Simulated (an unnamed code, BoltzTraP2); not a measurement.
# How the level of theory moves the band edges of CdTe

Wanted: gap, extrema and masses of CdTe under several levels of theory at one cell.

Calculated with the unnamed code; DFT PBEsol, scalar-relativistic, plane waves, PAW, in the first sound run; inputs show where later runs differ.

The database entry behind the starting cell differs from later determinations by our own check (an axis about 1.1 % short against later determinations), so it need not match the best structure at ambient conditions.

**1. The structure**

Symmetry: F-43m, No. 216, cubic system. The conventional cell has a = 6.410 Å, b = 6.410 Å, c = 6.410 Å, α = 90.00°, β = 90.00°, γ = 90.00°. Nearest to Cd lie 4 Te at 2.78 Å. Te has 4 Cd at 2.78 Å nearest. Farther neighbours and most contacts between anions are not listed.

**2. The cell as tabulated**

The cell keeps its given size, so that the results do not carry the functional's error in volume. Symmetry or small forces leave the ions in place.

Input file input.yaml:

```yaml
crystal:
  lattice:
    - [0.0, 3.205, 3.205]
    - [3.205, 0.0, 3.205]
    - [3.205, 3.205, 0.0]
  atoms:
    - { symbol: Cd, position: [0.0, 0.0, 0.0] }
    - { symbol: Te, position: [0.75, 0.75, 0.75] }
kpoints:
  mp_grid: { grid: [8, 8, 8] }
hamiltonian:
  xc: pbesol
scf:
  occupations: { method: gaussian, width: 0.02 }
output:
  forces: true
  stress: true
  eigenvalues: true
  populations: true
  write_density: true
  write_potential: true
  elf: true
  volumetric_format: npy
```

Command:

```
dft run input.yaml --threads 4 --pin off --max-ram 9216MiB --backend cpu --events-out ev --progress --plain --runs-dir out
```

Numbers of over 12 decimals in the logs are rounded to 6 here.

Output:

```text
Engine: dft, x86_64-unknown-linux-gnu
Pseudopotentials: kind: paw
Pseudopotential: Cd, paw, valence charge 20, recommended cutoff 420 eV (normal), Cd.paw
Pseudopotential: Te, paw, valence charge 16, recommended cutoff 420 eV (normal), Te.paw
Functional definition: PBEsol
  exchange = pbesol_x
  correlation = pbesol_c
Crystal: 2 atoms, lattice volume = 65.844 Å³
[...]
k-point 1: bands = [... 14 lower, -0.2811, 6.5206, 7.6485, 7.6485, 9.4515, 12.3173, 12.5643, 12.5643]
  k-point 2: bands = [... 14 lower, -0.2808, 4.9502, 7.3356, 7.3356, 9.7610, 12.9139, 12.9139, 13.1290]
  k-point 28: bands = [... 14 lower, 0.3328, 3.4188, 5.3167, 5.4290, 12.1341, 12.3799, 13.3227, 13.9971]
--- Löwdin populations: 2 sites ---
  site symbol       q [e]
     0     Cd     18.8536
     1     Te     16.9189
  spilling = 0.006317 (of n_electrons = 36.000000)
[key lines of the parts left out:]
SCF converged after 7 iterations
Free energy (F): -15086.330741 eV
Fermi energy:    8.176344 eV
P = ⅓ Tr σ = 1.6657 GPa (16.657 kbar)
```

Run time: 1 s. Hardware: 4 threads of Intel Xeon Platinum 8559C (Emerald Rapids), shared host; peak memory 0.43 GiB.

Numbers from this step:

```yaml
free_energy: -15086.3307 eV
pressure: 1.666 GPa
energy_per_atom: -7543.1654 eV
volume_per_atom: 32.92 Å³
vbm_k: 0, 0, 0
cbm_k: 0, 0, 0
gap_on_the_ground_state_mesh: 0.7573 eV
direct_gap_on_the_ground_state_mesh: 0.7573 eV
```

At this level the gap is 0.76 eV on the k-mesh of the self-consistent run, which can miss the band edges.

**3. Curvature at the band edges**

Central differences along 13 directions give the curvature at each extremum. Two step lengths are used, which the caption names.

input.yaml, the sections that differ from step 2:

```yaml
scf:
  occupations: { method: gaussian, width: 0.01 }
  n_extra_bands: 8
output:
  eigenvalues: true
  eigenstates:
    kpoints:
      - [0.0, 0.0, 0.0]
      - [0.0, 0.004080733, 0.004080733]
      - [0.004080733, 0.0, 0.004080733]
      - [0.004080733, 0.004080733, 0.0]
      - [0.002885514, 0.002885514, 0.005771028]
      - [-0.002885514, 0.002885514, 0.0]
      - [0.002885514, 0.005771028, 0.002885514]
      - [-0.002885514, 0.0, 0.002885514]
      [... 98 more points cut here ...]
checkpoint:
  read: start.run
  write: ck
  compress: false
  write_wavefunctions: false
  write_every: 100000
# crystal, kpoints, hamiltonian: as in step 2
```

Output:

```text
Warning: checkpoint.read: basis.xc_grid differs: saved 2, current 1 (points along each axis for each point of the dense box; where the key is left out runs that use forces, runs that use the stress, dielectric runs by a finite field, finite-displacement phonons, runs of phonons.displacement_patterns under a GGA or a meta-GGA, phonons by method: dfpt, dielectric runs by the response, runs on support functions, runs on [...]
[...]
--- Band table (eV; the first three rows and the last of 29) ---
  k-point 0: bands = [... 14 lower, -0.2800, 7.7975, 7.7975, 7.7975, 8.5547, 12.3411, 12.3411, 12.3411, ... 4 higher]
  k-point 1: bands = [... 14 lower, -0.2811, 6.5206, 7.6486, 7.6486, 9.4516, 12.3173, 12.5643, 12.5643, ... 4 higher]
  k-point 2: bands = [... 14 lower, -0.2808, 4.9502, 7.3357, 7.3357, 9.7611, 12.9139, 12.9139, 13.1290, ... 4 higher]
  k-point 28: bands = [... 14 lower, 0.3328, 3.4188, 5.3167, 5.4290, 12.1341, 12.3799, 13.3227, 13.9971, ... 4 higher]
[key lines of the parts left out:]
SCF converged after 2 iterations
Free energy (F): -15086.330744 eV
Fermi energy:    8.176154 eV
```

Wall time 2.1 s (4 threads); peak memory 0.44 GiB.

This step gave:

* gap: 0.7573 eV
* least direct gap at the extrema: 0.7573 eV

Principal masses from central differences at 0.008 and 0.03 1/Å; none where several bands meet, where no mass tensor could be fitted or where the gap at the point is too small for a parabola. Band extrema:

```
      band  point  k1  k2  k3  valleys in the zone  degeneracy  E - E_VBM (eV)  direct gap there (eV)  m1 (m_e)  m2 (m_e)  m3 (m_e)  DOS mass of one valley (m_e)  conductivity mass (m_e)  non-parabolicity (1/eV)
conduction      Γ   0   0   0                    1           1          0.7573                 0.7573    0.0611    0.0611    0.0611                        0.0611                   0.0611                      1.4
   valence      Γ   0   0   0                    1           3               0                 0.7573         -         -         -                             -                        -                        -
```

The refined gap is 0.757 eV, within a few meV of the value on the ground-state mesh. The valence top is threefold here, which spin–orbit coupling would split.

**4. Self-consistent run, LDA**

This step: DFT LDA, scalar-relativistic, plane waves, PAW (unnamed code).

input.yaml, the sections that differ from step 3:

```yaml
hamiltonian:
  xc: lda
scf:
  occupations: { method: gaussian, width: 0.01 }
output:
  forces: true
  stress: true
  eigenvalues: true
  populations: true
# crystal, kpoints: as in step 3
# checkpoint: removed
```

Output:

```text
[...]
Crystal: 2 atoms, lattice volume = 65.844 Å³
Basis set: ecut = 420 eV, 1243 PW (Γ)
Bands: 22, of which v1, the nominal top of the filled ones, is band 18 counted from 1 (17 counted from 0)
Symmetry: 24 space group operations
[...]
k-points: 29 of 512 (time reversal used)
[...]
k-point 1: bands = [... 14 lower, -0.4795, 6.2999, 7.4679, 7.4679, 9.1662, 12.0974, 12.3545, 12.3545]
  k-point 2: bands = [... 14 lower, -0.4792, 4.7339, 7.1543, 7.1543, 9.4829, 12.7061, 12.7061, 12.8883]
  k-point 28: bands = [... 14 lower, 0.1230, 3.1990, 5.1350, 5.2441, 11.8848, 12.1763, 13.0839, 13.7997]
--- Löwdin populations: 2 sites ---
  site symbol       q [e]
     0     Cd     18.8666
     1     Te     16.9036
  spilling = 0.006385 (of n_electrons = 36.000000)
[key lines of the parts left out:]
SCF converged after 6 iterations
Free energy (F): -14945.810887 eV
Fermi energy:    7.922927 eV
P = ⅓ Tr σ = -0.0286 GPa (-0.286 kbar)
```

Wall time 0.92 s (4 threads); peak memory 0.43 GiB; 2.8 s of CPU time.

Numbers from this step:

```yaml
free_energy: -14945.8109 eV
pressure: -0.02861 GPa
energy_per_atom: -7472.9054 eV
gap_on_the_ground_state_mesh: 0.6112 eV
direct_gap_on_the_ground_state_mesh: 0.6112 eV
```

For the gap on the ground-state mesh, step 2 gave 0.757 eV; this run, with LDA and smearing width 0.01 eV, gives 0.611 eV.

**5. Curvature at the band edges, LDA**

The geometry of step 3 again, with the functional changed.

input.yaml, the sections that differ from step 4:

```yaml
scf:
  occupations: { method: gaussian, width: 0.01 }
  n_extra_bands: 8
output:
  eigenvalues: true
  eigenstates:
    kpoints:
      - [0.0, 0.0, 0.0]
      - [0.0, 0.004080733, 0.004080733]
      - [0.004080733, 0.0, 0.004080733]
      - [0.004080733, 0.004080733, 0.0]
      - [0.002885514, 0.002885514, 0.005771028]
      - [-0.002885514, 0.002885514, 0.0]
      - [0.002885514, 0.005771028, 0.002885514]
      - [-0.002885514, 0.0, 0.002885514]
      [... 98 more points cut here ...]
checkpoint:
  read: start.run
  write: ck
  compress: false
  write_wavefunctions: false
  write_every: 100000
# crystal, kpoints, hamiltonian: as in step 4
```

Total energies of two functionals don't compare.

Output:

```text
[...]
Crystal: 2 atoms, lattice volume = 65.844 Å³
Basis set: ecut = 420 eV, 1243 PW (Γ)
Bands: 26, of which v1, the nominal top of the filled ones, is band 18 counted from 1 (17 counted from 0)
Symmetry: 24 space group operations
[...]
k-points: 29 of 512 (time reversal used)
[...]
--- Band table (eV; the first three rows and the last of 29) ---
  k-point 0: bands = [... 14 lower, -0.4787, 7.6172, 7.6172, 7.6172, 8.2284, 12.1318, 12.1318, 12.1318, ... 4 higher]
  k-point 1: bands = [... 14 lower, -0.4798, 6.2999, 7.4679, 7.4679, 9.1662, 12.0974, 12.3545, 12.3545, ... 4 higher]
  k-point 2: bands = [... 14 lower, -0.4795, 4.7339, 7.1543, 7.1543, 9.4829, 12.7061, 12.7061, 12.8883, ... 4 higher]
  k-point 28: bands = [... 14 lower, 0.1228, 3.1990, 5.1351, 5.2441, 11.8848, 12.1763, 13.0839, 13.7997, ... 4 higher]
[key lines of the parts left out:]
SCF converged after 2 iterations
Free energy (F): -14945.810887 eV
Fermi energy:    7.922932 eV
```

Elapsed: 2.4 s, on 4 threads; peak memory 0.42 GiB; 8.4 s of CPU time.

Numbers from this step:

- gap: 0.6112 eV
- least direct gap at the extrema: 0.6112 eV

Principal masses from central differences at 0.008 and 0.03 1/Å; none where several bands meet, where no mass tensor could be fitted or where the gap at the point is too small for a parabola. Band extrema:

```
      band  point  k1  k2  k3  valleys in the zone  degeneracy  E - E_VBM (eV)  direct gap there (eV)  m1 (m_e)  m2 (m_e)  m3 (m_e)  DOS mass of one valley (m_e)  conductivity mass (m_e)  non-parabolicity (1/eV)
conduction      Γ   0   0   0                    1           1          0.6112                 0.6112    0.0501    0.0501    0.0501                        0.0501                   0.0501                      1.6
   valence      Γ   0   0   0                    1           3               0                 0.6112         -         -         -                             -                        -                        -
```

The gap goes from 0.76 eV at the first level to 0.61 eV.

**6. Ground state, PBE**

The same cell under PBE, so that only the level of theory changes.

This step: DFT PBE, scalar-relativistic, plane waves, PAW (unnamed code).

input.yaml, the sections that differ from step 5:

```yaml
hamiltonian:
  xc: pbe
scf:
  occupations: { method: gaussian, width: 0.01 }
output:
  forces: true
  stress: true
  eigenvalues: true
  populations: true
# crystal, kpoints: as in step 5
# checkpoint: removed
```

Output:

```text
[...]
Crystal: 2 atoms, lattice volume = 65.844 Å³
Basis set: ecut = 420 eV, 1243 PW (Γ), exchange–correlation on 64×64×64 points (8 copies of the dense FFT grid, shifted against one another)
Bands: 22, of which v1, the nominal top of the filled ones, is band 18 counted from 1 (17 counted from 0)
Symmetry: 24 space group operations
[...]
k-points: 29 of 512 (time reversal used)
[...]
k-point 1: bands = [... 14 lower, -0.1718, 6.6960, 7.7914, 7.7914, 9.6768, 12.5330, 12.7561, 12.7561]
  k-point 2: bands = [... 14 lower, -0.1713, 5.1302, 7.4817, 7.4817, 9.9880, 13.1053, 13.1053, 13.3675]
  k-point 28: bands = [... 14 lower, 0.4509, 3.6003, 5.4874, 5.6042, 12.3109, 12.6165, 13.5485, 14.2387]
--- Löwdin populations: 2 sites ---
  site symbol       q [e]
     0     Cd     18.8463
     1     Te     16.9318
  spilling = 0.006166 (of n_electrons = 36.000000)
[key lines of the parts left out:]
SCF converged after 6 iterations
Free energy (F): -15235.258692 eV
Fermi energy:    8.375045 eV
P = ⅓ Tr σ = 4.2386 GPa (42.386 kbar)
```

The job ended after 0.97 s (4 threads; peak memory 0.45 GiB).

Numbers from this step:

```yaml
free_energy: -15235.2587 eV
pressure: 4.239 GPa
energy_per_atom: -7617.6293 eV
gap_on_the_ground_state_mesh: 0.8733 eV
direct_gap_on_the_ground_state_mesh: 0.8733 eV
```

Against step 4 (now PBE), the gap on the ground-state mesh goes from 0.611 to 0.873 eV.

**7. Effective masses, PBE**

input.yaml, the sections that differ from step 6:

```yaml
scf:
  occupations: { method: gaussian, width: 0.01 }
  n_extra_bands: 8
output:
  eigenvalues: true
  eigenstates:
    kpoints:
      - [0.0, 0.0, 0.0]
      - [0.0, 0.004080733, 0.004080733]
      - [0.004080733, 0.0, 0.004080733]
      - [0.004080733, 0.004080733, 0.0]
      - [0.002885514, 0.002885514, 0.005771028]
      - [-0.002885514, 0.002885514, 0.0]
      - [0.002885514, 0.005771028, 0.002885514]
      - [-0.002885514, 0.0, 0.002885514]
      [... 151 more points cut here ...]
checkpoint:
  read: start.run
  write: ck
  compress: false
  write_wavefunctions: false
  write_every: 100000
# crystal, kpoints, hamiltonian: as in step 6
```

Output:

```text
[...]
Crystal: 2 atoms, lattice volume = 65.844 Å³
Basis set: ecut = 420 eV, 1243 PW (Γ)
Bands: 26, of which v1, the nominal top of the filled ones, is band 18 counted from 1 (17 counted from 0)
Symmetry: 24 space group operations
[...]
k-points: 29 of 512 (time reversal used)
[...]
--- Band table (eV; the first three rows and the last of 29) ---
  k-point 0: bands = [... 14 lower, -0.1707, 7.9383, 7.9383, 7.9383, 8.8116, 12.5345, 12.5345, 12.5345, ... 4 higher]
  k-point 1: bands = [... 14 lower, -0.1718, 6.6960, 7.7914, 7.7914, 9.6768, 12.5330, 12.7561, 12.7561, ... 4 higher]
  k-point 2: bands = [... 14 lower, -0.1714, 5.1302, 7.4817, 7.4817, 9.9880, 13.1053, 13.1053, 13.3675, ... 4 higher]
  k-point 28: bands = [... 14 lower, 0.4508, 3.6003, 5.4874, 5.6042, 12.3109, 12.6165, 13.5485, 14.2387, ... 4 higher]
[key lines of the parts left out:]
SCF converged after 2 iterations
Free energy (F): -15235.258697 eV
Fermi energy:    8.375039 eV
```

Run time: 3 s. Hardware: 4 threads; peak memory 0.46 GiB; 11 s of CPU time.

Numbers from this step:

```yaml
gap: 0.8733 eV
least_direct_gap_at_the_extrema: 0.8733 eV
```

Principal masses from central differences at 0.008 and 0.03 1/Å; none where several bands meet, where no mass tensor could be fitted or where the gap at the point is too small for a parabola. Band extrema:

```
      band  point  k1  k2    k3  valleys in the zone  degeneracy  E - E_VBM (eV)  direct gap there (eV)  m1 (m_e)  m2 (m_e)  m3 (m_e)  DOS mass of one valley (m_e)  conductivity mass (m_e)  non-parabolicity (1/eV)
conduction      Γ   0   0     0                    1           1          0.8733                 0.8733    0.0699    0.0699    0.0699                        0.0699                   0.0699                      1.2
conduction      L   0   0  -0.5                    4           1           1.857                  2.681     0.159     0.159      2.47                         0.397                    0.231                        -
   valence      Γ   0   0     0                    1           3               0                 0.8733         -         -         -                             -                        -                        -
```

The gap goes from 0.76 eV at the first level to 0.87 eV.

**8. Ground state, r2SCAN**

The same cell under r2SCAN, with the cutoff that its files recommend.

This step: DFT r2SCAN, scalar-relativistic, plane waves, PAW (unnamed code).

input.yaml, the sections that differ from step 7:

```yaml
hamiltonian:
  xc: r2scan
scf:
  occupations: { method: gaussian, width: 0.01 }
output:
  forces: true
  stress: true
  eigenvalues: true
  populations: true
# crystal, kpoints: as in step 7
# checkpoint: removed
```

Output:

```text
[...]
Crystal: 2 atoms, lattice volume = 65.844 Å³
Basis set: ecut = 500 eV, 1687 PW (Γ), exchange–correlation on 144×144×144 points (64 copies of the dense FFT grid, shifted against one another)
Bands: 22, of which v1, the nominal top of the filled ones, is band 18 counted from 1 (17 counted from 0)
Symmetry: 24 space group operations
[...]
k-point 1: bands = [... 14 lower, -0.7129, 6.5145, 7.5416, 7.5416, 9.8697, 12.6959, 12.9448, 12.9448]
  k-point 2: bands = [... 14 lower, -0.7123, 4.8900, 7.2270, 7.2270, 10.1823, 13.2919, 13.2919, 13.5460]
  k-point 28: bands = [... 14 lower, -0.0455, 3.3178, 5.1740, 5.3081, 12.4814, 12.6327, 13.8329, 14.3979]
--- Löwdin populations: 2 sites ---
  site symbol       q [e]
     0     Cd     18.8093
     1     Te     16.9812
  spilling = 0.005820 (of n_electrons = 36.000000)
[key lines of the parts left out:]
SCF converged after 6 iterations
Free energy (F): -15264.096264 eV
Fermi energy:    8.383401 eV
P = ⅓ Tr σ = 3.2277 GPa (32.277 kbar)
```

The job ended after 2 s (4 threads; peak memory 0.61 GiB).

Numbers from this step:

```
free energy                         : -15264.0963 eV
pressure                            : 3.228 GPa
energy per atom                     : -7632.0481 eV
gap on the ground-state mesh        : 1.387 eV
direct gap on the ground-state mesh : 1.387 eV
```

Against step 6 (now r2SCAN and cutoff 500 eV), the gap on the ground-state mesh goes from 0.873 to 1.39 eV and the pressure goes from 4.24 GPa to 3.23 GPa. The first move goes the expected way: in the generalised Kohn-Sham scheme the meta-GGA's τ-dependent potential widens gaps.

**9. Effective masses, r2SCAN**

The geometry of step 7 again, with the functional and the cutoff changed.

input.yaml, the sections that differ from step 8:

```yaml
scf:
  occupations: { method: gaussian, width: 0.01 }
  n_extra_bands: 8
output:
  eigenvalues: true
  eigenstates:
    kpoints:
      - [0.0, 0.0, 0.0]
      - [0.0, 0.004080733, 0.004080733]
      - [0.004080733, 0.0, 0.004080733]
      - [0.004080733, 0.004080733, 0.0]
      - [0.002885514, 0.002885514, 0.005771028]
      - [-0.002885514, 0.002885514, 0.0]
      - [0.002885514, 0.005771028, 0.002885514]
      - [-0.002885514, 0.0, 0.002885514]
      [... 151 more points cut here ...]
checkpoint:
  read: start.run
  write: ck
  compress: false
  write_wavefunctions: false
  write_every: 100000
# crystal, kpoints, hamiltonian: as in step 8
```

The cutoff isn't typed and follows the default for these files.

Output:

```text
[...]
Crystal: 2 atoms, lattice volume = 65.844 Å³
Basis set: ecut = 500 eV, 1687 PW (Γ), exchange–correlation on 144×144×144 points (64 copies of the dense FFT grid, shifted against one another)
Bands: 26, of which v1, the nominal top of the filled ones, is band 18 counted from 1 (17 counted from 0)
Symmetry: 24 space group operations
[...]
k-points: 29 of 512 (time reversal used)
[...]
--- Band table (eV; the first three rows and the last of 29) ---
  k-point 0: bands = [... 14 lower, -0.7119, 7.6898, 7.6898, 7.6898, 9.0769, 12.7178, 12.7178, 12.7178, ... 4 higher]
  k-point 1: bands = [... 14 lower, -0.7129, 6.5145, 7.5416, 7.5416, 9.8697, 12.6959, 12.9448, 12.9448, ... 4 higher]
  k-point 2: bands = [... 14 lower, -0.7123, 4.8901, 7.2270, 7.2270, 10.1823, 13.2919, 13.2919, 13.5460, ... 4 higher]
  k-point 28: bands = [... 14 lower, -0.0455, 3.3178, 5.1740, 5.3081, 12.4814, 12.6327, 13.8329, 14.3979, ... 4 higher]
[key lines of the parts left out:]
SCF converged after 2 iterations
Free energy (F): -15264.096264 eV
Fermi energy:    8.383405 eV
```

Elapsed: 5.7 s, on 4 threads; peak memory 0.62 GiB; 21 s of CPU time.

This step gave:

```yaml
gap: 1.387 eV
least_direct_gap_at_the_extrema: 1.387 eV
```

Principal masses from central differences at 0.008 and 0.03 1/Å; none where several bands meet, where no mass tensor could be fitted or where the gap at the point is too small for a parabola. Band extrema:

```
      band  point  k1  k2    k3  valleys in the zone  degeneracy  E - E_VBM (eV)  direct gap there (eV)  m1 (m_e)  m2 (m_e)  m3 (m_e)  DOS mass of one valley (m_e)  conductivity mass (m_e)  non-parabolicity (1/eV)
conduction      Γ   0   0     0                    1           1           1.387                  1.387    0.0991    0.0991    0.0991                        0.0991                   0.0991                     0.81
conduction      L   0   0  -0.5                    4           1           2.281                   3.12     0.164     0.164      2.13                         0.385                    0.237                        -
   valence      Γ   0   0     0                    1           3               0                  1.387         -         -         -                             -                        -                        -
```

The gap goes from 0.76 eV at the first level to 1.39 eV.

(Continued in part 2 of 2.)

[Launcher and loader lines and one remark on files are left out of these logs.]

[Logs are printed without paths, hosts, clocks, repeated set-up lines and the standing remarks that a program may print on its own settings, such as how far it seeks lower states.]

[Hosts, paths, dates, database ids (printed as entryN), source tags and the programs' standing remarks are cut or masked in the printed files.]
